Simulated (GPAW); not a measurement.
# Cost against accuracy in the optics of Sb2Au

How far do the settings move the optical read-outs of Sb2Au?

Method: DFT, revPBE, plane-wave PAW (GPAW data sets), scalar-relativistic, RPA, optical limit, in GPAW 26.7.0.

**1. Starting point**

It takes space group Fm-3m (No. 225, cubic). Conventional cell: a = 6.656 Å, b = 6.656 Å, c = 6.656 Å, α = 90.00°, β = 90.00°, γ = 90.00°. Nearest to Au lie 8 Sb at 2.88 Å. Sb has 4 Au at 2.88 Å nearest. Farther neighbours are not listed.

As a file:

```cif
data_structure
_symmetry_space_group_name_H-M 'Fm-3m'
_symmetry_Int_Tables_number 225
_cell_length_a 6.6560
_cell_length_b 6.6560
_cell_length_c 6.6560
_cell_angle_alpha 90.000
_cell_angle_beta 90.000
_cell_angle_gamma 90.000
_cell_volume 294.88
loop_
_atom_site_label
_atom_site_type_symbol
_atom_site_symmetry_multiplicity
_atom_site_Wyckoff_symbol
_atom_site_fract_x
_atom_site_fract_y
_atom_site_fract_z
_atom_site_occupancy
Au1 Au 4 a 0.00000 0.00000 0.00000 1
Sb1 Sb 8 c 0.25000 0.25000 0.75000 1
```

**2. Ground state**

The self-consistent density comes first; it also tells whether there is a gap, which decides the occupations and the need for a Drude term.

This step: DFT, revPBE, plane-wave PAW (GPAW data sets), scalar-relativistic, ground state (GPAW 26.7.0).

gs.py reads:

```python
from ase import Atoms
from ase.dft.bandgap import bandgap
from gpaw import GPAW, PW, FermiDirac

atoms = Atoms(['Au', 'Sb', 'Sb'],
              cell=[[0.00000000, 3.32800000, 3.32800000],
                    [3.32800000, 0.00000000, 3.32800000],
                    [3.32800000, 3.32800000, 0.00000000]],
              scaled_positions=[[0.00000000, 0.00000000, 0.00000000],
                                [0.75000000, 0.75000000, 0.75000000],
                                [0.25000000, 0.25000000, 0.25000000]],
              pbc=[True, True, True])
atoms.calc = GPAW(mode=PW(400), xc='revPBE', kpts={'size': (6, 6, 6), 'gamma': True},
                  occupations=FermiDirac(0.05), maxiter=150, txt='gs.txt')
print('energy (eV)', atoms.get_potential_energy())
print('Fermi level (eV)', atoms.calc.get_fermi_level())
print('valence electrons', atoms.calc.get_number_of_electrons())
print('gap (eV)', bandgap(atoms.calc, output=None)[0])
print('direct gap (eV)', bandgap(atoms.calc, direct=True, output=None)[0])
atoms.calc.write('gs.gpw')
```

Started as:

```bash
> OMP_NUM_THREADS=1 python gs.py
```

Numbers of over 12 decimals in the logs are rounded to 6 here.

The program printed:

```text
__  _  _
 | _ |_)|_||  |
 |__||  | ||/\| - 26.7.0

Versions:
  Python: 3.12.14
  ASE:    3.29.0
  Numpy:  2.5.5
  Scipy:  1.18.1
  Libxc:  7.0.0

Input parameters:
  mode=PW(ecut=400.0),
  kpts=MonkhorstPack(size=(6, 6, 6), gamma=True),
  maxiter=150,
  occupations=Occupations(name='fermi-dirac', width=0.05, fixmagmom=False),
  xc=XC(name='revPBE')

Diagonalizing LCAO Hamiltonian
Converting LCAO to pw mode

[...]
| band index |      eig [eV] | occ [0-2] |
|          0 |       -20.981 |     2.000 |
|        ... |               |           |
|         12 |         2.073 |     2.000 |
|         13 |         2.073 |     2.000 |
[...]
|         25 |        11.356 |     0.000 |
|         26 |        11.356 |     0.000 |

No gap
No difference between direct/indirect transitions

--- standard output ---
energy (eV) -10.145277
Fermi level (eV) 8.843505
valence electrons 41.0
gap (eV) 0.0
direct gap (eV) 0.0
[key lines of the parts left out:]
Converged in 9 steps
Free energy:     -10.152226
dipole moment: (-23.017985, -23.017985, -23.017985)  # |e|*Ang
```

Wall time 12 s (1 thread of Arm Neoverse V2, shared host); peak memory 0.16 GiB.

Numbers from this step:

```
energy       : -10.15 eV
Fermi energy : 8.844 eV
electrons    : 41
```

There are states at the Fermi level within the smearing, so the occupations stay smeared and the carriers get a Drude term.

**3. Bands for the response**

The response needs many more empty bands than the density does.

This step: DFT, revPBE, plane-wave PAW (GPAW data sets), scalar-relativistic, bands at fixed density (GPAW 26.7.0).

nscf.py reads:

```python
from ase.dft.bandgap import bandgap
from gpaw import GPAW, FermiDirac

calc = GPAW('gs.gpw').fixed_density(kpts={'size': (12, 12, 12), 'gamma': True}, nbands=46, convergence={'bands': 40},
                                    occupations=FermiDirac(0.05), txt='nscf.txt')
print('gap (eV)', bandgap(calc, output=None)[0])
print('direct gap (eV)', bandgap(calc, direct=True, output=None)[0])
calc.write('full.gpw', mode='all')
```

Started as:

```bash
> OMP_NUM_THREADS=1 python nscf.py
```

The program printed:

```text
Diagonalizing LCAO Hamiltonian
Converting LCAO to pw mode
convergence criteria:
- Maximum integral of absolute [eigenst]ate change: 4e-08 eV^2 / valence electron
maximum number of iterations: 150

SCF iterations
|iter     |      energy | eigst |  dens |
|iter:   1||             | +2.97 |       |
|iter:   2||             | +1.82 |       |
|iter:   3||             | +1.07 |       |
[...]
|iter:  16||             | -6.42 |       |
|iter:  17||             | -6.94 |       |
|iter:  18||             | -7.44c|       |
SCF steps: 18
  __  _  _
 | _ |_)|_||  |
 |__||  | ||/\| - 26.7.0

Versions:
  Python: 3.12.14
  ASE:    3.29.0
  Numpy:  2.5.5
  Scipy:  1.18.1
  Libxc:  7.0.0

Input parameters:
  mode=PW(ecut=400.0),
  convergence={'bands': 40},
  gpts=array([24, 24, 24]),
  kpts=MonkhorstPack(size=(12, 12, 12), gamma=True),
  maxiter=150,
  nbands=46,
  occupations=Occupations(name='fermi-dirac', width=0.05, fixmagmom=False),
  parallel={},
  xc=XC(name='revPBE')

--- standard output ---
gap (eV) 0.0
direct gap (eV) 0.0
```

Elapsed: 2.2 min, on 1 thread; peak memory 0.25 GiB.

**4. Dielectric function, RPA**

Transitions between filled and empty bands, summed over the zone, give the optical response, so mesh, band count and broadening shape it.

The induced potential is part of this response.

This step: DFT, revPBE, plane-wave PAW (GPAW data sets), scalar-relativistic, RPA, optical limit (GPAW 26.7.0).

df.py reads:

```python
from gpaw.response.df import DielectricFunction

df = DielectricFunction('full.gpw', frequencies={'type': 'nonlinear', 'domega0': 0.03, 'omega2': 8},
                        ecut=30,
                        eta=0.1,
                        nbands=40,
                        rate=0.1,
                        txt='df.txt')
for direction in ['x']:
    df.get_dielectric_function(xc='RPA', direction=direction, filename=f'df_{direction}.csv')
```

Started as:

```bash
> OMP_NUM_THREADS=1 python df.py
```

The program printed:

```text
Using integrator: PointIntegrator
NonLinearFrequencyDescriptor(from 0.000 to 50.622 eV, 467 points)
Nonperiodic BCs:  [False False False]
Using integrator: PointIntegrator
NonLinearFrequencyDescriptor(from 0.000 to 50.622 eV, 467 points)
Nonperiodic BCs:  [False False False]
Using integrator: PointIntegrator

Calculating chi0 body with:
    Ground state adapter containing:
    Number of spins: 1
    Number of kpoints: 1728
    Number of irreducible kpoints: 72
    Number of completely occupied states: 17
    Number of partially occupied states: 23

[...]
Integral kind: spectral function wings

Calculating drude chi0 with:
    Number of frequency points:467
    Plasma frequency decay rate: 0.1 eV

    Ground state adapter containing:
    Number of spins: 1
    Number of kpoints: 1728
    Number of irreducible kpoints: 72
    Number of completely occupied states: 17
    Number of partially occupied states: 23

Symmetries of q_c:
    Direct symmetries (Uq -> q): 48
    Indirect symmetries (TUq -> q): 0
In total 48 allowed symmetries.

72 groups of equivalent kpoints. 95.833333% reduction.

Integral kind: intraband
Plasma frequency:
[[8.85+0.j 0.  +0.j 0.  +0.j]
 [0.  +0.j 8.85+0.j 0.  -0.j]
 [0.  +0.j 0.  -0.j 8.85+0.j]]
```

It took 24 s on 1 thread; peak memory 0.28 GiB.

Sum at mesh points, not converged in k. Table of Im ε, E ∥ x by photon energy; read off at these points:

photon energy (eV), Im ε, E ∥ x and a bar:
```
     0.50        155 ##############################
     1.00         45 #########
     1.14         50 ##########
     1.50         34 ######
     2.00         28 #####
     2.50         17 ###
     3.00         11 ##
     3.50         12 ##
     4.00         15 ###
     4.50          8 #
     5.00          6 #
     5.50          5 #
     6.00          4 #
     6.50          3 
     7.00          3 
     7.50          2 
     8.00          2 
     8.50          2 
     9.00          1 
     9.50          1 
    10.00          1 
    10.50          1 
    11.00          1 
    11.50          1 
    12.00          1 
    12.50          1 
    13.00          1 
    13.50          1 
    14.00          1 
    14.50          1 
    15.00          1 
    15.50          1 
    16.00          1 
    16.50          0
```

**5. Carrier damping, 0.01 eV**

The Drude term's damping is changed.

Edit df.py of step 4 so:

```diff
@@ -6,3 +6,3 @@
                         nbands=40,
-                        rate=0.1,
+                        rate=0.01,
                         txt='df.txt')
```

Started as:

```bash
> OMP_NUM_THREADS=1 python df.py
```

The program printed:

```text
Using integrator: PointIntegrator
NonLinearFrequencyDescriptor(from 0.000 to 50.622 eV, 467 points)
Nonperiodic BCs:  [False False False]
Using integrator: PointIntegrator
NonLinearFrequencyDescriptor(from 0.000 to 50.622 eV, 467 points)
Nonperiodic BCs:  [False False False]
Using integrator: PointIntegrator

Calculating chi0 body with:
    Ground state adapter containing:
    Number of spins: 1
    Number of kpoints: 1728
    Number of irreducible kpoints: 72
    Number of completely occupied states: 17
    Number of partially occupied states: 23

[...]
Integral kind: spectral function wings

Calculating drude chi0 with:
    Number of frequency points:467
    Plasma frequency decay rate: 0.01 eV

    Ground state adapter containing:
    Number of spins: 1
    Number of kpoints: 1728
    Number of irreducible kpoints: 72
    Number of completely occupied states: 17
    Number of partially occupied states: 23

Symmetries of q_c:
    Direct symmetries (Uq -> q): 48
    Indirect symmetries (TUq -> q): 0
In total 48 allowed symmetries.

72 groups of equivalent kpoints. 95.833333% reduction.

Integral kind: intraband
Plasma frequency:
[[8.85+0.j 0.  +0.j 0.  +0.j]
 [0.  +0.j 8.85+0.j 0.  -0.j]
 [0.  +0.j 0.  -0.j 8.85+0.j]]
```

The job ended after 24 s (1 thread; peak memory 0.28 GiB).

The Im ε has structure finer than the step of the table below, so its rows give means over 0.5 eV, whole bins alone (the curve runs from 0.305 to 17.0 eV). Peaks (eV: height): carrier damping, 0.01 eV 0.78: 34.7, 1.18: 41.7, 3.98: 14.9.

The runs together. Im ε against photon energy; means over each step:

```tsv
photon energy (eV)	base run	carrier damping, 0.01 eV
1.0	50.7	35.0
1.5	33.7	29.3
2.0	25.6	23.8
2.5	16.3	15.4
3.0	10.1	9.61
3.5	11.4	11.0
4.0	12.9	12.7
4.5	7.41	7.25
5.0	6.27	6.16
5.5	5.54	5.45
6.0	4.34	4.27
6.5	3.26	3.21
7.0	2.59	2.55
7.5	2.44	2.41
8.0	1.91	1.89
8.5	1.73	1.71
9.0	1.46	1.44
9.5	1.11	1.09
10.0	0.886	0.872
10.5	0.924	0.912
11.0	0.879	0.868
11.5	0.863	0.854
12.0	0.786	0.778
12.5	0.866	0.859
13.0	0.800	0.793
13.5	0.760	0.754
14.0	0.668	0.663
14.5	0.762	0.757
15.0	0.691	0.686
15.5	0.555	0.551
16.0	0.514	0.511
16.5	0.476	0.473
```

**6. A changed input**

In this try the input is made faulty on purpose, to show what that does.

Edit df.py of step 5 so:

```diff
@@ -4,5 +4,5 @@
                         ecut=30,
-                        eta=0.1,
+                        eta=2.0,
                         nbands=40,
-                        rate=0.01,
+                        rate=0.1,
                         txt='df.txt')
```

Started as:

```bash
> OMP_NUM_THREADS=1 python df.py
```

The program printed:

```text
Using integrator: PointIntegrator
NonLinearFrequencyDescriptor(from 0.000 to 50.622 eV, 467 points)
Nonperiodic BCs:  [False False False]
Using integrator: PointIntegrator
NonLinearFrequencyDescriptor(from 0.000 to 50.622 eV, 467 points)
Nonperiodic BCs:  [False False False]
Using integrator: PointIntegrator

Calculating chi0 body with:
    Ground state adapter containing:
    Number of spins: 1
    Number of kpoints: 1728
    Number of irreducible kpoints: 72
    Number of completely occupied states: 17
    Number of partially occupied states: 23

    Linear response parametrization:
    q_c: [0.0, 0.0, 0.0]
    Number of frequency points: 467
    Planewave cutoff: 30.0
    Number of bands: 40
    Number of planewaves: 27
    Broadening (eta): 2.0

Integrating chi0 body.

Symmetries of q_c:
    Direct symmetries (Uq -> q): 48
    Indirect symmetries (TUq -> q): 0
In total 48 allowed symmetries.

72 groups of equivalent kpoints. 95.833333% reduction.

Integral kind: spectral function

Calculating chi0 optical extensions with:
    Ground state adapter containing:
    Number of spins: 1
    Number of kpoints: 1728
    Number of irreducible kpoints: 72
    Number of completely occupied states: 17
    Number of partially occupied states: 23

    Linear response parametrization:
    Number of frequency points: 467
    Planewave cutoff: 30.0
    Number of bands: 40
    Number of planewaves: 27
    Broadening (eta): 2.0
Integrating chi0 head and wings.

Symmetries of q_c:
    Direct symmetries (Uq -> q): 48
    Indirect symmetries (TUq -> q): 0
In total 48 allowed symmetries.

72 groups of equivalent kpoints. 95.833333% reduction.

Integral kind: spectral function wings

Calculating drude chi0 with:
    Number of frequency points:467
    Plasma frequency decay rate: 0.1 eV

    Ground state adapter containing:
    Number of spins: 1
    Number of kpoints: 1728
    Number of irreducible kpoints: 72
    Number of completely occupied states: 17
    Number of partially occupied states: 23

Symmetries of q_c:
    Direct symmetries (Uq -> q): 48
    Indirect symmetries (TUq -> q): 0
In total 48 allowed symmetries.

72 groups of equivalent kpoints. 95.833333% reduction.

Integral kind: intraband
Plasma frequency:
[[8.85+0.j 0.  +0.j 0.  +0.j]
 [0.  +0.j 8.85+0.j 0.  -0.j]
 [0.  +0.j 0.  -0.j 8.85+0.j]]
```

The job ended after 24 s (1 thread; peak memory 0.28 GiB).

The run finished. A setting was moved off its sound value on purpose, so it serves as a test and not as the result.

The fault put into the input: a broadening of electronvolts.

The base run's input doesn't have this fault.

The runs together. Im ε against photon energy; read off at these points:

```tsv
photon energy (eV)	sound run	this run
0.50	155	120
1.00	44.5	22.4
1.14	50.4	18.0
1.50	33.8	13.2
2.00	27.6	11.0
2.50	16.8	9.82
3.00	10.8	8.86
3.50	11.6	8.00
4.00	14.8	7.18
4.50	7.55	6.40
5.00	6.31	5.65
5.50	5.17	4.96
6.00	4.29	4.33
6.50	3.01	3.78
7.00	2.58	3.29
7.50	2.49	2.88
8.00	1.96	2.52
8.50	1.77	2.22
9.00	1.47	1.96
9.50	1.11	1.74
10.00	0.849	1.56
10.50	0.962	1.41
11.00	0.879	1.28
11.50	0.856	1.18
12.00	0.773	1.09
12.50	0.889	1.02
13.00	0.792	0.954
13.50	0.774	0.894
14.00	0.657	0.838
14.50	0.761	0.784
15.00	0.672	0.732
15.50	0.549	0.682
16.00	0.523	0.633
16.50	0.477	0.588
```

**7. Fewer bands**

Against step 4, at the same geometry, the band count changes.

How many empty bands does the window need?

Edit df.py of step 6 so:

```diff
@@ -4,4 +4,4 @@
                         ecut=30,
-                        eta=2.0,
-                        nbands=40,
+                        eta=0.1,
+                        nbands=27,
                         rate=0.1,
```

Started as:

```bash
> OMP_NUM_THREADS=1 python df.py
```

The program printed:

```text
Using integrator: PointIntegrator
NonLinearFrequencyDescriptor(from 0.000 to 38.307 eV, 429 points)
Nonperiodic BCs:  [False False False]
Using integrator: PointIntegrator
NonLinearFrequencyDescriptor(from 0.000 to 38.307 eV, 429 points)
Nonperiodic BCs:  [False False False]
Using integrator: PointIntegrator

Calculating chi0 body with:
    Ground state adapter containing:
    Number of spins: 1
    Number of kpoints: 1728
    Number of irreducible kpoints: 72
    Number of completely occupied states: 17
    Number of partially occupied states: 23

[...]
Integral kind: spectral function wings

Calculating drude chi0 with:
    Number of frequency points:429
    Plasma frequency decay rate: 0.1 eV

    Ground state adapter containing:
    Number of spins: 1
    Number of kpoints: 1728
    Number of irreducible kpoints: 72
    Number of completely occupied states: 17
    Number of partially occupied states: 23

Symmetries of q_c:
    Direct symmetries (Uq -> q): 48
    Indirect symmetries (TUq -> q): 0
In total 48 allowed symmetries.

72 groups of equivalent kpoints. 95.833333% reduction.

Integral kind: intraband
Plasma frequency:
[[8.85+0.j 0.  +0.j 0.  +0.j]
 [0.  +0.j 8.85+0.j 0.  -0.j]
 [0.  +0.j 0.  -0.j 8.85+0.j]]
```

The job ended after 15 s (1 thread; peak memory 0.27 GiB).

The runs together. Im ε against photon energy; read off at these points:

```tsv
photon energy (eV)	base run	fewer bands
0.50	155	155
1.00	44.5	44.5
1.14	50.4	50.3
1.50	33.8	33.7
2.00	27.6	27.5
2.50	16.8	16.8
3.00	10.8	10.6
3.50	11.6	11.3
4.00	14.8	14.7
4.50	7.55	7.66
5.00	6.31	6.32
5.50	5.17	5.35
6.00	4.29	-
6.50	3.01	-
7.00	2.58	-
7.50	2.49	-
8.00	1.96	-
8.50	1.77	-
9.00	1.47	-
9.50	1.11	-
10.00	0.849	-
10.50	0.962	-
11.00	0.879	-
11.50	0.856	-
12.00	0.773	-
12.50	0.889	-
13.00	0.792	-
13.50	0.774	-
14.00	0.657	-
14.50	0.761	-
15.00	0.672	-
15.50	0.549	-
16.00	0.523	-
16.50	0.477	-
```

**8. ALDA kernel**

ALDA on top of RPA lets exchange and correlation respond too.

This step: DFT, revPBE, plane-wave PAW (GPAW data sets), scalar-relativistic, linear-response TDDFT with the ALDA kernel, optical limit (GPAW 26.7.0).

df.py reads:

```python
from gpaw.response.df import DielectricFunction

df = DielectricFunction('full.gpw', frequencies={'type': 'nonlinear', 'domega0': 0.03, 'omega2': 8},
                        ecut=30,
                        eta=0.1,
                        nbands=40,
                        rate=0.1,
                        txt='df.txt')
for direction in ['x']:
    df.get_dielectric_function(xc='ALDA', direction=direction, filename=f'df_{direction}.csv')
```

Started as:

```bash
> OMP_NUM_THREADS=1 python df.py
```

The program printed:

```text
Using integrator: PointIntegrator
NonLinearFrequencyDescriptor(from 0.000 to 50.622 eV, 467 points)
Nonperiodic BCs:  [False False False]
Using integrator: PointIntegrator
NonLinearFrequencyDescriptor(from 0.000 to 50.622 eV, 467 points)
Nonperiodic BCs:  [False False False]
Using integrator: PointIntegrator

Calculating chi0 body with:
    Ground state adapter containing:
    Number of spins: 1
    Number of kpoints: 1728
    Number of irreducible kpoints: 72
    Number of completely occupied states: 17
    Number of partially occupied states: 23

[...]
Integral kind: spectral function wings

Calculating drude chi0 with:
    Number of frequency points:467
    Plasma frequency decay rate: 0.1 eV

    Ground state adapter containing:
    Number of spins: 1
    Number of kpoints: 1728
    Number of irreducible kpoints: 72
    Number of completely occupied states: 17
    Number of partially occupied states: 23

Symmetries of q_c:
    Direct symmetries (Uq -> q): 48
    Indirect symmetries (TUq -> q): 0
In total 48 allowed symmetries.

72 groups of equivalent kpoints. 95.833333% reduction.

Integral kind: intraband
Plasma frequency:
[[8.85+0.j 0.  +0.j 0.  +0.j]
 [0.  +0.j 8.85+0.j 0.  -0.j]
 [0.  +0.j 0.  -0.j 8.85+0.j]]
```

It took 26 s on 1 thread; peak memory 0.53 GiB.

The runs together. Table of Im ε by photon energy; read off at these points:

```tsv
photon energy (eV)	base run	ALDA kernel
0.50	155	156
1.00	44.5	44.7
1.14	50.4	50.6
1.50	33.8	33.8
2.00	27.6	27.6
2.50	16.8	16.7
3.00	10.8	11.3
3.50	11.6	12.4
4.00	14.8	15.4
4.50	7.55	7.62
5.00	6.31	6.51
5.50	5.17	5.11
6.00	4.29	4.22
6.50	3.01	2.92
7.00	2.58	2.56
7.50	2.49	2.48
8.00	1.96	1.96
8.50	1.77	1.76
9.00	1.47	1.46
9.50	1.11	1.11
10.00	0.849	0.866
10.50	0.962	0.983
11.00	0.879	0.898
11.50	0.856	0.886
12.00	0.773	0.788
12.50	0.889	0.920
13.00	0.792	0.816
13.50	0.774	0.808
14.00	0.657	0.691
14.50	0.761	0.824
15.00	0.672	0.619
15.50	0.549	0.525
16.00	0.523	0.520
16.50	0.477	0.479
```

The most distinct maxima of the Im ε (base run) lie at 1.14 and 3.98 eV, the highest at 1.14 eV. 

**9. What came out**

What this shows: The carriers' damping of 0.1 eV is typed, not computed; it shapes the response at the lowest energies. Spin-orbit coupling is left out although heavy atoms are present. The curves end at 17 eV, about where the summed bands run out. In this version of GPAW the matrix elements of the optical limit are incomplete, which can lower ε − 1 by up to a tenth where first-row anions or d states rule, and shift it by more in d metals. GPAW's carrier term has the form −ωp²/(ω + i·rate)², which damps like twice the rate and fails at low energy, so the curves leave the lowest energies out. In the base run the sum runs over mesh points 0.14 Å⁻¹ apart with no interpolation, so peaks are partly noise of the mesh, and the Drude plasma energy, a sum over the Fermi surface, isn't converged.

[Machine, clock and banner lines and Python warnings are left out of the logs.]

[Logs are printed without paths, hosts, clocks, repeated set-up lines and the standing remarks that a program may print on its own settings, such as how far it seeks lower states.]

[Hosts, paths, dates, database ids (printed as entryN), source tags and the programs' standing remarks are cut or masked in the printed files.]
